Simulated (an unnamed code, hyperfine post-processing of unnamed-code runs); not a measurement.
# Hyperfine shifts in LiFePO4 from spin-polarised DFT, part 2 of 2

Aim: the shifts that the unpaired electrons of Fe give to the NMR lines of 7Li, 31P and 17O in LiFePO4 at 320 K.

DFT, PBEsol+U, plane-wave PAW, default files, collinear spin, scalar-relativistic.

So far. Step 2 (Saturated spin state): Spin density in the bc plane of the conventional cell at fractional x = 0.000, with atoms of Fe and P and O and Li within 0.2 Å of it.

**3. Reversing single moments**

Above the ordering point the moments are not free: their couplings set the Weiss constant, which scales every shift. Reversing one ion measures these couplings, and shows at once how much of each shift that ion sends.

The input, input.yaml:

```yaml
crystal:
  lattice:
    - [2.7615, -4.12825, 0.0]
    - [2.7615, 4.12825, 0.0]
    - [0.0, 0.0, 6.1583]
  atoms:
    - { symbol: Fe, position: [0.0, 0.0, 0.5], spin: -3.4 }
    - { symbol: Fe, position: [0.0, 0.0, 0.0], spin: 3.4 }
    - { symbol: P, position: [0.3505839435, 0.6494160565, 0.75] }
    - { symbol: P, position: [0.6494160565, 0.3505839435, 0.25] }
    - { symbol: O, position: [0.7537124982, 0.2462875018, 0.4561565761] }
    - { symbol: O, position: [0.2462875018, 0.7537124982, 0.9561565761] }
    - { symbol: O, position: [0.2462875018, 0.7537124982, 0.5438434239] }
    - { symbol: O, position: [0.7537124982, 0.2462875018, 0.0438434239] }
    - { symbol: O, position: [0.308819608, 0.2416791333, 0.25] }
    - { symbol: O, position: [0.691180392, 0.7583208667, 0.75] }
    - { symbol: O, position: [0.2416791333, 0.308819608, 0.75] }
    - { symbol: O, position: [0.7583208667, 0.691180392, 0.25] }
    - { symbol: Li, position: [0.6649773254, 0.3350226746, 0.75] }
    - { symbol: Li, position: [0.3350226746, 0.6649773254, 0.25] }
magnetization:
  spin_polarized: true
kpoints:
  mp_grid: { grid: [5, 5, 4] }
scf:
  lower_state_search: "off"
  occupations: { method: fermi_dirac, width: 0.02 }
hamiltonian:
  xc: pbesol
  hubbard: [{ species: Fe, l: d, u_eff: 4 }]
output:
  efg:
    contact_densities: true
    quadrupole_moments_barn: { O: -0.02558, Li: -0.0401 }
  forces: false
```

Started as:

```
dft run input.yaml --threads 4 --pin off --max-ram 8192MiB --backend cpu --events-out ev --progress --plain --runs-dir out
```

What it wrote:

```text
[a pick of lines, long numbers rounded; other set-up, energy and force rows are left out]
[...]
atom   1  Fe V_zz =   +16.447862   η = 0.7716   by run symmetry: allowed
[...]
atom   2  Fe V_zz =   +16.450001   η = 0.7705   by run symmetry: allowed
[...]
atom   3  P  V_zz =    -0.794613   η = 0.9894   by run symmetry: allowed
[...]
atom   4  P  V_zz =    -0.794613   η = 0.9894   by run symmetry: allowed
[...]
atom   5  O  V_zz =    +9.147392   η = 0.4205   by run symmetry: allowed   C_q = -5.6579 MHz
[...]
atom   6  O  V_zz =    +9.147342   η = 0.4205   by run symmetry: allowed   C_q = -5.6578 MHz
[...]
atom   7  O  V_zz =    +9.147392   η = 0.4205   by run symmetry: allowed   C_q = -5.6579 MHz
[...]
atom   8  O  V_zz =    +9.147342   η = 0.4205   by run symmetry: allowed   C_q = -5.6578 MHz
[...]
atom   9  O  V_zz =    +8.788128   η = 0.1016   by run symmetry: allowed   C_q = -5.4356 MHz
[...]
atom  10  O  V_zz =    +8.788128   η = 0.1016   by run symmetry: allowed   C_q = -5.4356 MHz
[...]
atom  11  O  V_zz =    +8.788128   η = 0.1016   by run symmetry: allowed   C_q = -5.4356 MHz
[...]
atom  12  O  V_zz =    +8.788128   η = 0.1016   by run symmetry: allowed   C_q = -5.4356 MHz
[...]
atom  13  Li V_zz =    -0.214553   η = 0.0944   by run symmetry: allowed   C_q = +0.2080 MHz
[...]
atom  14  Li V_zz =    -0.214553   η = 0.0944   by run symmetry: allowed   C_q = +0.2080 MHz
[...]
--- Band table (eV; the first three rows and the last of 66) ---
[...]
Occupation matrices written to <dir>
```

Run time: 2.3 min. Hardware: 4 threads of Arm Neoverse V1, shared host; peak memory 1.9 GiB.

The parallel state has -15276.0473 eV at zero smearing. Each flip reverses one ion with all its periodic images. It gives an energy and, by half the change of the contact field, the share of that set of ions in each shift at 320 K (ppm; atoms of one site can get unlike shares):

| atom reversed | energy (eV) | change (meV) | Li | P | O(1) | O(2) |
| --- | --- | --- | --- | --- | --- | --- |
| Fe1 | -15276.0585 | -11.2 | 7.9 | 5930 | 871 / 13500 | 14500 |

In mean-field theory Θ = ΔE (S + 1) / (6 S k_B): Θ = -33 K. Couplings between an ion and its own images are missing, but in this cell they lie beyond the nearest magnetic neighbours. Θ = 0 is used for the shifts.

**4. The ladder of functionals**

Spin transfer to the ligands hangs on how far the functional delocalises the open shell, so other levels show how much the fields depend on it.

Contact fields (T) with all moments parallel; times on 4 threads of Arm Neoverse V1, shared host. Each level takes the cutoff that its files ask for.

| level | moment (μB) | time | Li | P | O(1) | O(2) |
| --- | --- | --- | --- | --- | --- | --- |
| PBEsol +U Fe 4 eV | 8.00 | 1.7 min | 0.00377 | 2.83 | 3.43 | 6.91 |
| PBEsol +U Fe 3 eV | 8.00 | 29 s | 0.00374 | 2.90 | 3.65 | 7.29 |
| r2SCAN | 8.00 | 2.6 min | -0.0139 | 2.94 | 4.72 | 8.52 |

**5. From fields to shifts**

The shift is δ = B · g μB (S + 1) / (3 k_B (T − Θ)) with g = 2; at 320 K and Θ = 0 K one tesla gives 4198 ppm. The anisotropy is a sum over point dipoles on the Fe ions, scaled alike; on atoms bound to Fe, spin in their own p shell adds an anisotropy that this leaves out.

| site | nucleus | δ_iso (ppm) | with the calculated Θ | reduced anisotropy (ppm) | asymmetry |
| --- | --- | --- | --- | --- | --- |
| Li | 7Li | 16 | 14 | -622 | 0.30 |
| P | 31P | 11900 | 10800 | -640 | 0.41 |
| O(1) | 17O | 14400 | 13100 | 3380 | 0.02 |
| O(2) | 17O | 29000 | 26300 | -2790 | 0.09 |

The reduced anisotropy is δ_zz − δ_iso, with zz the principal value farthest from δ_iso. The Weiss constant adds its own doubt: exchange couplings from semilocal functionals with a U can miss even their sign, and a Θ lower by 100 K would lower every shift by 24 %.

7Li MAS at 9.4 T (155.6 MHz), 20 kHz, 320 K; contact and dipolar shift alone, no orbital or quadrupolar part; lines under 1.5 % of the strongest are left out. NMR lines, with heights relative to the strongest:

| position (ppm) | label | intensity |
| --- | --- | --- |
| -755.6 | Li -6 | 2.2 |
| -627.0 | Li -5 | 7.7 |
| -498.5 | Li -4 | 22 |
| -369.9 | Li -3 | 37 |
| -241.3 | Li -2 | 53 |
| -112.7 | Li -1 | 20 |
| 15.8 | Li centre | 56 |
| 144.4 | Li +1 | 100 |
| 273.0 | Li +2 | 87 |
| 401.6 | Li +3 | 25 |
| 530.1 | Li +4 | 5.9 |

31P MAS at 9.4 T (162.2 MHz), 20 kHz, 320 K; contact and dipolar shift alone, no orbital or quadrupolar part; lines under 1.5 % of the strongest are left out. Lines of the NMR spectrum (strongest = 100):

| position (ppm) | label | intensity |
| --- | --- | --- |
| 11124.4 | P -6 | 3.9 |
| 11247.7 | P -5 | 12 |
| 11371.1 | P -4 | 29 |
| 11494.4 | P -3 | 46 |
| 11617.7 | P -2 | 50 |
| 11741.1 | P -1 | 28 |
| 11864.4 | P centre | 65 |
| 11987.7 | P +1 | 94 |
| 12111.1 | P +2 | 100 |
| 12234.4 | P +3 | 39 |
| 12357.7 | P +4 | 12 |
| 12481.1 | P +5 | 2.7 |

**6. What came out**

| Quantity | Value |
| --- | --- |
| spin of Fe | 2.00 |
| Weiss constant, mean field (rough, not used) | -33 K |
| 7Li contact shift at 320 K, Θ = 0 K | 16 ppm |
| 31P contact shift at 320 K, Θ = 0 K | 11900 ppm |
| 17O contact shift at 320 K, Θ = 0 K | 14400, 29000 ppm |

What this shows: At 320 K the Fe moments shift 7Li on Li by 16 ppm, 31P on P by 11900 ppm, 17O on O(1) by 14400 ppm and 17O on O(2) by 29000 ppm, scaled with a pure Curie law. No measured Weiss constant is at hand, and the one from single flips is too rough to scale with, so the shifts are given for a pure Curie law; each 30 K of Θ would move them by about 9 %. The calculated Θ of -33 K would multiply them by 0.91. Over the levels shown that keep the moment, the field at Li runs from -0.0139 T (r2SCAN) to 0.00377 T (PBEsol +U Fe 4 eV); among the sites in the table it changes sign at Li. On Li the levels differ even in sign, so neither size nor sign of that shift is settled. 2 further runs of this session (trial settings, or flips that did not finish) are not shown. All this holds only well above the ordering temperature and the strongest exchange, neither of which is computed. The orbital (chemical) shift and the pseudocontact shift from g anisotropy are not included. The moment is taken as spin only; Fe in this state can carry an orbital part, which raises the real effective moment. For anions bound to the magnetic ion the point-dipole anisotropy lacks the spin in their own p orbitals, and their lines are broad and relax fast. The dipole sum is for a spherical crystallite; bulk susceptibility, which broadens real lines, and quadrupolar couplings are left out.

[Logs are printed without paths, hosts, clocks, repeated set-up lines and the standing remarks that a program may print on its own settings, such as how far it seeks lower states.]

[Hosts, paths, dates, database ids (printed as entryN), source tags and the programs' standing remarks are cut or masked in the printed files.]
